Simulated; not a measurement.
# The energy per atom of IO2 (P2_1/c)

Wanted: IO2 (P2_1/c) at rest, in the settings of the defect cells.

Main program and level: unnamed code; plane-wave PAW DFT, r2SCAN; relaxation of a reference phase for chemical potentials; PAW set soft_1.

## Step 1: The structure

It takes space group P2_1/c (No. 14, monoclinic). Conventional cell: a = 7.827 Å, b = 6.767 Å, c = 8.299 Å, α = 90.00°, β = 116.69°, γ = 90.00°. Nearest to I lie 2 O at 1.91 to 1.93 Å. Nearest to I lie 4 O at 1.79 to 2.14 Å. Nearest to O lie 1 I at 1.82 Å. Nearest to O lie 1 I at 1.79 Å. Nearest to O lie 2 I at 1.93 to 2.08 Å. Nearest to O lie 2 I at 1.91 to 2.14 Å. Farther neighbours and most contacts between anions are not listed.

## Step 2: Reference phase

Cell and atoms are relaxed together, until forces and stress fall under their thresholds.

Contents of r2scan/input.yaml:

```yaml
crystal:
  lattice:
    - [7.8274367, 0.0, 0.0]
    - [0.0, 6.7669021, 0.0]
    - [-3.727337, 0.0, 7.4148724]
  atoms:
    - { symbol: I, position: [0.85976197, 0.87376219, 0.68525461] }
    - { symbol: I, position: [0.14023803, 0.37376219, 0.81474539] }
    - { symbol: I, position: [0.14023803, 0.12623781, 0.31474539] }
    - { symbol: I, position: [0.85976197, 0.62623781, 0.18525461] }
    - { symbol: I, position: [0.31763152, 0.7459374, 0.14276132] }
    - { symbol: I, position: [0.68236848, 0.2459374, 0.35723868] }
    - { symbol: I, position: [0.68236848, 0.2540626, 0.85723868] }
    - { symbol: I, position: [0.31763152, 0.7540626, 0.64276132] }
    - { symbol: O, position: [0.05873161, 0.74054816, 0.50851749] }
    - { symbol: O, position: [0.94126839, 0.24054816, 0.99148251] }
    - { symbol: O, position: [0.94126839, 0.25945184, 0.49148251] }
    - { symbol: O, position: [0.05873161, 0.75945184, 0.00851749] }
    - { symbol: O, position: [0.31806579, 0.65306369, 0.34485039] }
    - { symbol: O, position: [0.68193421, 0.15306369, 0.15514961] }
    - { symbol: O, position: [0.68193421, 0.34693631, 0.65514961] }
    - { symbol: O, position: [0.31806579, 0.84693631, 0.84485039] }
    - { symbol: O, position: [0.69068953, 0.95598555, 0.44315806] }
    - { symbol: O, position: [0.30931047, 0.45598555, 0.05684194] }
    - { symbol: O, position: [0.30931047, 0.04401445, 0.55684194] }
    - { symbol: O, position: [0.69068953, 0.54401445, 0.94315806] }
    - { symbol: O, position: [0.69160587, 0.95183719, 0.78410942] }
    - { symbol: O, position: [0.30839413, 0.45183719, 0.71589058] }
    - { symbol: O, position: [0.30839413, 0.04816281, 0.21589058] }
    - { symbol: O, position: [0.69160587, 0.54816281, 0.28410942] }
basis:
  ecutwfc: 500
  xc_grid: 2
hamiltonian:
  xc: r2scan
  pseudopotentials: { kind: paw, paw: { folder: soft_1 } }
kpoints:
  mp_grid: { grid: [4, 4, 4] }
scf:
  occupations: { method: fermi_dirac, width: 0.01 }
  max_iter: 150
output:
  forces: true
  stress: true
relax:
  f_tol: 0.01
  max_steps: 60
  cell: {}
checkpoint:
  write: "../r2scan.run"
  compress: false
  write_wavefunctions: false
  write_every: 100000
```

On the command line:

```sh
$ dft run input.yaml --threads 4 --pin off --max-ram 6594MiB --backend cpu --events-out ev --progress --plain --runs-dir out
```

Numbers of over 12 decimals in the logs are rounded to 6 here.

Output:

```text
[... repeated set-up lines and file paths are left out, and long positions are rounded to six places ...]
Engine: dft, aarch64-unknown-linux-gnu
Pseudopotentials: kind: paw
Pseudopotential: I, paw, valence charge 17, recommended cutoff 500 eV (meta_gga), soft_1/I.paw
Pseudopotential: O, paw, valence charge 6, recommended cutoff 500 eV (meta_gga), soft_1/O.paw
Functional definition: r2SCAN
  parameter k0 = 0.174
  parameter k1 = 0.065
  parameter a1 = 4.9479
  exchange = r2scan_x(k0 = k0, k1 = k1, a1 = a1)
  correlation = r2scan_c
Crystal: 24 atoms, lattice volume = 392.747 Å³
Basis set: ecut = 500 eV, 9979 PW (Γ), exchange–correlation on 120×100×128 points (8 copies of the dense FFT grid, shifted against one another)
Bands: 140, of which v1, the nominal top of the filled ones, is band 116 counted from 1 (115 counted from 0)
Symmetry: 4 space group operations
Space group: P21/c (ITA 14), of the structure as read, at distance tolerance 7.3e-5 Å
k-points: 30 of 64
Non-local potential: I, projectors of the file, l = 0: 2, l = 1: 2, l = 2: 2, l = 3: 1
Non-local potential: O, projectors of the file, l = 0: 2, l = 1: 2, l = 2: 1
PAW form: soft (Blöchl's): semilocal exchange-correlation on the pseudo side does not see the compensation charge
PAW frozen core: I, regenerated for the run's functional (the file was generated under x = pbe(κ = 0.804, μ = 0.219515), c = pbe(β = 0.066725))
PAW frozen core: O, regenerated for the run's functional (the file was generated under x = pbe(κ = 0.804, μ = 0.219515), c = pbe(β = 0.066725))
PAW one-centre angular grid: I, 590 points (default); XC on 160 Gauss nodes
PAW one-centre angular grid: O, 302 points (default); XC on 160 Gauss nodes
Initial density: superposition of atomic densities (chi_scale 0.1, normalization cell, long waves kept (reshape's long-wave potential 0.13 eV rms))
Initial wavefunctions: pseudopotential atomic-orbital guess
Functional: x = r2scan, c = r2scan; τ floored in thin density (d = 2e-4 eV/Å³)
SCF iter   1: F=—  HF=-69293.243130 eV  |F-HF|=—  |Δ(HF+E_count)|=         —  Δρ=9.94e-2  dr2=4.08e1  dr2_τ=3.37e0  ethr=3.10e-3  ⟨swp⟩=7.0  Hψ=17856  notcnv=0  defer=93
preconditioner: auto → Resta (q_TF=auto, 2.499 Å⁻¹)  ε∞=3.8  [insulator: Δε(μ)=2.011 eV  Ē_g=13.824 eV  σ=0.010 eV  W_gap=1.00  n_scr=106 (ndim 8)  ℏωp=23.1 eV  f_vac=0.076  D(μ)=0.00/eV (n_scr^D=0)  ε∞_Penn≈3.8]
SCF iter   2: F=—  HF=-69285.474449 eV  |F-HF|=—  |Δ(HF+E_count)|=    7.77e0  Δρ=4.12e-2  dr2=3.15e0  dr2_τ=8.36e-1  ethr=3.10e-3  ⟨swp⟩=3.7  Hψ=7607  notcnv=0  defer=521
SCF iter   3: F=—  HF=-69285.450465 eV  |F-HF|=—  |Δ(HF+E_count)|=   2.40e-2  Δρ=1.89e-2  dr2=8.97e-1  dr2_τ=4.49e-2  ethr=1.36e-3  ⟨swp⟩=2.3  Hψ=4859  notcnv=0  defer=341
automatic band count: iteration 3 solves 134 bands in place of 140: the levels show a gap, and the empty bands left out lie too high to hold charge; the band table lists the bands solved (type scf.n_extra_bands for more)
SCF iter   4: F=—  HF=-69285.491689 eV  |F-HF|=—  |Δ(HF+E_count)|=   4.12e-2  Δρ=3.07e-3  dr2=2.66e-2  dr2_τ=2.99e-3  ethr=3.87e-4  ⟨swp⟩=3.0  Hψ=5878  notcnv=0  defer=341
SCF iter   5: F=—  HF=-69285.505683 eV  |F-HF|=—  |Δ(HF+E_count)|=   1.40e-2  Δρ=2.13e-3  dr2=1.60e-2  dr2_τ=1.69e-3  ethr=1.15e-5  ⟨swp⟩=3.5  Hψ=6401  notcnv=0  defer=341
SCF iter   6: F=—  HF=-69285.504180 eV  |F-HF|=—  |Δ(HF+E_count)|=   1.50e-3  Δρ=4.67e-4  dr2=6.71e-4  dr2_τ=5.52e-5  ethr=6.88e-6  ⟨swp⟩=3.1  Hψ=6012  notcnv=0  defer=341
SCF iter   7: F=—  HF=-69285.504738 eV  |F-HF|=—  |Δ(HF+E_count)|=   5.58e-4  Δρ=2.25e-4  dr2=1.73e-4  dr2_τ=1.73e-5  ethr=2.89e-7  ⟨swp⟩=2.0  Hψ=6033  notcnv=0  defer=341
SCF iter   8: F=—  HF=-69285.504737 eV  |F-HF|=—  |Δ(HF+E_count)|=   4.30e-7  Δρ=8.58e-5  dr2=2.79e-5  dr2_τ=2.87e-6  ethr=7.48e-8  ⟨swp⟩=2.0  Hψ=5927  notcnv=0  defer=341
SCF iter   9: F=—  HF=-69285.504568 eV  |F-HF|=—  |Δ(HF+E_count)|=   1.69e-4  Δρ=2.02e-5  dr2=1.94e-6  dr2_τ=8.70e-8  ethr=1.20e-8  ⟨swp⟩=2.0  Hψ=5272  notcnv=0  defer=341
SCF iter  10: F=—  HF=-69285.504569 eV  |F-HF|=—  |Δ(HF+E_count)|=   1.29e-6  Δρ=8.26e-6  dr2=2.59e-7  dr2_τ=1.82e-8  ethr=8.38e-10  ⟨swp⟩=2.0  Hψ=5509  notcnv=0  defer=341
SCF iter  11: F=—  HF=-69285.504569 eV  |F-HF|=—  |Δ(HF+E_count)|=   9.01e-8  Δρ=7.57e-6  dr2=2.00e-7  dr2_τ=1.98e-8  ethr=4.31e-11  ⟨swp⟩=5.0  Hψ=14560  notcnv=0
SCF iter  12: F=-69285.504569 eV  HF=-69285.504569 eV  |F-HF|=1.25e-9  |Δ(HF+E_count)|=   2.82e-8  Δρ=1.32e-6  dr2=6.20e-9  dr2_τ=3.02e-10  ethr=4.31e-11  ⟨swp⟩=3.0  Hψ=13721  notcnv=0
SCF 1 converged in 12 iterations: F = -69285.504569 eV  dr2 = 6.20e-9
  greatest PAW one-centre occupation: 0.999 electrons in one spin orbital (limit 2), on the I atom at site 6 (counted from 0), in its partial waves of l = 2
relax step   1: F+E_penalty+E_count = -69285.50456914 eV  Δ(F+E_penalty+E_count) = +0.000e0 eV  max|allowed force component| = 7.747e-2 eV/Å  Δτ_max = 0.0000 Å  P = +0.450 GPa  Ω = 392.747 Å³  (12 SCF iters, dr2 threshold 1.00e-7 eV, accepted)
[... the SCF cycles and remarks between the steps are left out from here to the last step ...]
relax step   2: F+E_penalty+E_count = -69285.50945444 eV  Δ(F+E_penalty+E_count) = -4.885e-3 eV  max|allowed force component| = 1.094e-1 eV/Å  Δτ_max = 0.0339 Å  P = -0.218 GPa  Ω = 401.466 Å³  energy of the carried Pulay correction = -4.369e-3 eV  (8 SCF iters, dr2 threshold 8.21e-7 eV, accepted)
relax step   3: F+E_penalty+E_count = -69285.51383628 eV  Δ(F+E_penalty+E_count) = -4.382e-3 eV  max|allowed force component| = 7.098e-2 eV/Å  Δτ_max = 0.0121 Å  P = -0.129 GPa  Ω = 400.296 Å³  energy of the carried Pulay correction = -3.789e-3 eV  (7 SCF iters, dr2 threshold 7.48e-7 eV, accepted)
relax step   4: F+E_penalty+E_count = -69285.51353159 eV  Δ(F+E_penalty+E_count) = +3.047e-4 eV  max|allowed force component| = 3.813e-2 eV/Å  Δτ_max = 0.0075 Å  P = -0.020 GPa  Ω = 400.714 Å³  energy of the carried Pulay correction = -3.997e-3 eV  (7 SCF iters, dr2 threshold 3.15e-7 eV, rejected (line search))
relax step   5: F+E_penalty+E_count = -69285.51482961 eV  Δ(F+E_penalty+E_count) = -9.933e-4 eV  max|allowed force component| = 8.851e-3 eV/Å  Δτ_max = 0.0027 Å  P = +0.019 GPa  Ω = 399.994 Å³  energy of the carried Pulay correction = -3.638e-3 eV  (11 SCF iters, accepted)
relax step   6: F+E_penalty+E_count = -69285.51511429 eV  Δ(F+E_penalty+E_count) = -2.847e-4 eV  max|allowed force component| = 9.128e-3 eV/Å  Δτ_max = 0.0056 Å  P = +0.018 GPa  Ω = 400.027 Å³  energy of the carried Pulay correction = -3.655e-3 eV  (8 SCF iters, dr2 threshold 7.65e-9 eV, accepted)
Initial wavefunctions: pseudopotential atomic-orbital guess (no wavefunctions were taken with the density)
iter 1 solved again at ethr=2.47e-7 eV; its pass at ethr=3.10e-3 eV (dr2=5.72e-4 eV) is discarded
SCF iter   1: F=—  HF=-69285.515348 eV  |F-HF|=—  |Δ(HF+E_count)|=         —  Δρ=3.29e-4  dr2=8.50e-6  dr2_τ=4.02e-6  ethr=2.47e-7  ⟨swp⟩=6.0  Hψ=34250  notcnv=0
SCF iter   2: F=—  HF=-69285.518481 eV  |F-HF|=—  |Δ(HF+E_count)|=   3.13e-3  Δρ=1.66e-4  dr2=2.19e-6  dr2_τ=4.87e-5  ethr=3.66e-9  ⟨swp⟩=2.2  Hψ=7847  notcnv=0
SCF iter   3: F=—  HF=-69285.518742 eV  |F-HF|=—  |Δ(HF+E_count)|=   2.61e-4  Δρ=6.84e-6  dr2=1.28e-7  dr2_τ=3.35e-8  ethr=9.46e-10  ⟨swp⟩=2.0  Hψ=6940  notcnv=0
SCF iter   4: F=—  HF=-69285.518742 eV  |F-HF|=—  |Δ(HF+E_count)|=   1.64e-7  Δρ=1.74e-6  dr2=6.56e-9  dr2_τ=1.42e-9  ethr=5.50e-11  ⟨swp⟩=2.0  Hψ=6208  notcnv=0
SCF iter   5: F=—  HF=-69285.518742 eV  |F-HF|=—  |Δ(HF+E_count)|=   1.74e-8  Δρ=8.53e-7  dr2=1.71e-9  dr2_τ=1.95e-10  ethr=2.83e-12  ⟨swp⟩=2.0  Hψ=6411  notcnv=0
SCF iter   6: F=—  HF=-69285.518742 eV  |F-HF|=—  |Δ(HF+E_count)|=  7.86e-10  Δρ=5.13e-7  dr2=7.70e-10  dr2_τ=7.49e-11  ethr=1.00e-12  ⟨swp⟩=2.0  Hψ=6399  notcnv=0
SCF iter   7: F=-69285.518742 eV  HF=-69285.518742 eV  |F-HF|=1.02e-10  |Δ(HF+E_count)|=  2.91e-11  Δρ=1.08e-7  dr2=3.51e-11  dr2_τ=2.26e-12  ethr=1.00e-12  ⟨swp⟩=4.0  Hψ=14494  notcnv=0
SCF 7 converged in 7 iterations: F = -69285.518742 eV  dr2 = 3.51e-11
relax step   7: F+E_penalty+E_count = -69285.51874212 eV  Δ(F+E_penalty+E_count) = -3.628e-3 eV  max|allowed force component| = 9.004e-3 eV/Å  Δτ_max = 0.0000 Å  P = +0.013 GPa  Ω = 400.027 Å³  stress off target by 3.33e-2 GPa  SCF on the basis re-selected at this cell (its energy is not comparable with the rows above)  (7 SCF iters)
basis re-selected at this cell: Δ(F+E_penalty+E_count) = -3.628e-3 eV, ΔP = -0.005 GPa vs the last step (what re-selecting the basis moved, of the pressure what is left beyond the Pulay correction that the steps carried, after the strain that the cell walked [...]
SCF converged after 7 iterations
Free energy (F): -69285.518742 eV
Harris-Foulkes:  -69285.518742 eV  (|F-HF|=1.02e-10)
Internal energy: -69285.518742 eV  (E = F + TS)
E sigma→0 (E₀):  -69285.518742 eV
Fermi energy:    8.027243 eV
--- Per-component energies (eV) ---
  E_band       = -3480.053681
  E_kinetic    = 3992.512581
  E_local      = -23333.663757  (includes V_loc(G=0)·N_el)
  E_nonlocal   = 1683.276798
  E_hartree    = 9962.149667
  E_xc         = -1955.752910
  E_vxc        = -2608.391192  (∫ρ·V_xc dr)
  E_paw        = -41001.203909  (= ΣΔE_a)
  E_vpaw       = -3302.839321  (= ΣTr[D̂ρ^β])
  E_aug_tail   = -0.001009  (compensation charges beyond the density's cutoff)
  E_vtau       = 164.752931  (kinetic-family band-sum trace: ∫τ·v_τ [+ j·A + Jᵃ·Aᵃ] dr)
  E_ewald      = -18632.909867
  E_core_change = 0.073666  (= ΣΔE_core)
  E_smearing   = -0.000000  (= −TS)
  E_closure    = -0.000000  (closes the sum)
  Σ components = -69285.518742   (vs F -69285.518742, Δ=0.00e0)
--- Forces (eV/Å), atoms counted from 1 ---
  atom   1  I      0.00268731     0.00411187     0.00093341
  atom   2  I     -0.00268731     0.00411187    -0.00093341
  atom   3  I     -0.00268731    -0.00411187    -0.00093341
  atom   4  I      0.00268731    -0.00411187     0.00093341
  atom   5  I      0.00353605    -0.00046113    -0.00338077
  atom   6  I     -0.00353605    -0.00046113     0.00338077
  atom   7  I     -0.00353605     0.00046113     0.00338077
  atom   8  I      0.00353605     0.00046113    -0.00338077
  atom   9  O     -0.00900446    -0.00024586    -0.00713331
  atom  10  O      0.00900446    -0.00024586     0.00713331
  atom  11  O      0.00900446     0.00024586     0.00713331
  atom  12  O     -0.00900446     0.00024586    -0.00713331
  atom  13  O     -0.00202767    -0.00665510     0.00757304
  atom  14  O      0.00202767    -0.00665510    -0.00757304
  atom  15  O      0.00202767     0.00665510    -0.00757304
  atom  16  O     -0.00202767     0.00665510     0.00757304
  atom  17  O     -0.00212888    -0.00390715     0.00215185
  atom  18  O      0.00212888    -0.00390715    -0.00215185
  atom  19  O      0.00212888     0.00390715    -0.00215185
  atom  20  O     -0.00212888     0.00390715     0.00215185
  atom  21  O      0.00273954    -0.00894067     0.00092664
  atom  22  O     -0.00273954    -0.00894067    -0.00092664
  atom  23  O     -0.00273954     0.00894067    -0.00092664
  atom  24  O      0.00273954     0.00894067     0.00092664
  max |Σ_I F_I| component: 5.20e-18 eV/Å
--- Stress (GPa, compression-positive) ---
        0.002166       0.000000       0.001131
        0.000000       0.004930       0.000000
        0.001136       0.000000       0.033238
  P = ⅓ Tr σ = 0.0134 GPa (0.134 kbar)
--- Relaxed structure (6 steps of the walk, 5 accepted, 1 SCFs on fresh bases) ---
  F+E_penalty+E_count = -69285.51874212 eV   max|allowed force component| = 9.004e-3 eV/Å   (the final SCF, on the basis selected at the relaxed cell)
  cell:  # Å, volume = 400.0270 Å³
    - [7.853547, 0, 0.00549779]
    - [0, 6.807640, 0]
    - [-3.734562, 0, 7.479545]
  atoms:
    - { symbol: I, position: [0.859061, 0.876145, 0.686994] }
    - { symbol: I, position: [0.140939, 0.376145, 0.813006] }
    - { symbol: I, position: [0.140939, 0.123855, 0.313006] }
    - { symbol: I, position: [0.859061, 0.623855, 0.186994] }
    - { symbol: I, position: [0.314870, 0.744821, 0.139569] }
    - { symbol: I, position: [0.685130, 0.244821, 0.360431] }
    - { symbol: I, position: [0.685130, 0.255179, 0.860431] }
    - { symbol: I, position: [0.314870, 0.755179, 0.639569] }
    - { symbol: O, position: [0.057843, 0.740969, 0.506974] }
    - { symbol: O, position: [0.942157, 0.240969, 0.993026] }
    - { symbol: O, position: [0.942157, 0.259031, 0.493026] }
    - { symbol: O, position: [0.057843, 0.759031, 0.006974] }
    - { symbol: O, position: [0.316125, 0.652093, 0.340016] }
    - { symbol: O, position: [0.683875, 0.152093, 0.159984] }
    - { symbol: O, position: [0.683875, 0.347907, 0.659984] }
    - { symbol: O, position: [0.316125, 0.847907, 0.840016] }
    - { symbol: O, position: [0.691179, 0.957367, 0.446798] }
    - { symbol: O, position: [0.308821, 0.457367, 0.053202] }
    - { symbol: O, position: [0.308821, 0.042633, 0.553202] }
    - { symbol: O, position: [0.691179, 0.542633, 0.946798] }
    - { symbol: O, position: [0.692069, 0.954176, 0.785866] }
    - { symbol: O, position: [0.307931, 0.454176, 0.714134] }
    - { symbol: O, position: [0.307931, 0.045824, 0.214134] }
    - { symbol: O, position: [0.692069, 0.545824, 0.285866] }
```

It took 5.8 min on 4 threads of Arm Neoverse V2, shared host; peak memory 2.7 GiB; 23 min of CPU time.

The steps of the relaxation:

```
step  energy less that of the first step (eV)  largest force component (eV/Å)  pressure (GPa)  volume (Å³)
   1                                   0.0000                          0.0775            0.45       392.75
   2                                  -0.0049                          0.1094           -0.22       401.47
   3                                  -0.0093                          0.0710           -0.13       400.30
   4                                  -0.0090                          0.0381           -0.02       400.71
   5                                  -0.0103                          0.0089            0.02       399.99
   6                                  -0.0105                          0.0091            0.02       400.03
  7*                                  -0.0142                          0.0090            0.01       400.03
```

Relaxation steps marked * repeat the geometry before them on a plane-wave basis chosen anew for their cell, so energy and pressure can jump there. Relaxation step 4 was tried and not accepted.

The run keeps the 4 symmetry operations that it works with, so distortions that break them were not tested.

```
     cell as run  before   after  change
           a (Å)   7.827   7.854  +0.3 %
           b (Å)   6.767   6.808  +0.6 %
           c (Å)   8.299   8.360  +0.7 %
           β (°)  116.69  116.49  -0.2 %
volume (Å³/atom)   16.36   16.67  +1.9 %
```

The atoms that moved most (Å, as changes of fractional coordinates times the final cell):

```
atom      dx      dy      dz  length
 O16   0.003   0.007  -0.036   0.037
 O14  -0.003  -0.007   0.036   0.037
 O15  -0.003   0.007   0.036   0.037
 O13   0.003  -0.007  -0.036   0.037
 O17  -0.010   0.009   0.027   0.030
 O19   0.010  -0.009  -0.027   0.030
 O18   0.010   0.009  -0.027   0.030
 O20  -0.010  -0.009   0.027   0.030
```

The relaxed structure:

```xyz
24
Lattice="7.8535 0.0000 0.0055 0.0000 6.8076 0.0000 -3.7346 0.0000 7.4795" Properties=species:S:1:pos:R:3 pbc="T T T"
I     4.1811    5.9645    5.1431
I    -1.9294    2.5607    6.0817
I    -0.0621    0.8432    2.3419
I     6.0483    4.2470    1.4034
I     1.9516    5.0705    1.0456
I     4.0347    1.6667    2.6996
I     2.1674    1.7372    6.4394
I     0.0843    5.1410    4.7854
O    -1.4391    5.0443    3.7923
O     3.6908    1.6404    7.4326
O     5.5580    1.7634    3.6928
O     0.4282    5.1672    0.0525
O     1.2129    4.4392    2.5449
O     4.7734    1.0354    1.2004
O     2.9061    2.3684    4.9401
O    -0.6544    5.7722    6.2847
O     3.7596    6.5174    3.3456
O     2.2267    3.1136    0.3996
O     0.3594    0.2902    4.1394
O     1.8923    3.6940    7.0854
O     2.5003    6.4957    5.8817
O    -0.2486    3.0919    5.3431
O     1.6187    0.3120    1.6033
O     4.3676    3.7158    2.1420
```

Numbers from this step:

```
energy per atom on the program's zero : -2886.8966 eV
```

The relaxation ends with a largest force component of 0.0090 eV/Å and a pressure of 0.01 GPa.

## Step 3: Outcome

```
formation energy from I (solid I2 (Cmce)) and O (O2 molecule) : -0.198 eV/atom
volume per atom, start and end                                : 16.36 and 16.67 Å³
cell vectors at the end, lengths                              : 7.854, 6.808, 8.360 Å
```

What this shows: The cell grew by 1.9 % in volume. From the first step to the last the energy fell by 0.014 eV, across changes of basis, and the largest move was 0.037 Å (O16 and 3 other atoms alike). The energy per atom is on the program's own zero and has a meaning only in differences between runs alike.

[Logs are printed without paths, hosts, clocks, repeated set-up lines and the standing remarks that a program may print on its own settings, such as how far it seeks lower states.]

[Elemental Th, Pa, Ac and Ra were run at their measured lattice, without relaxation.]

[Hosts, paths, dates, database ids (printed as entryN), source tags and the programs' standing remarks are cut or masked in the printed files.]
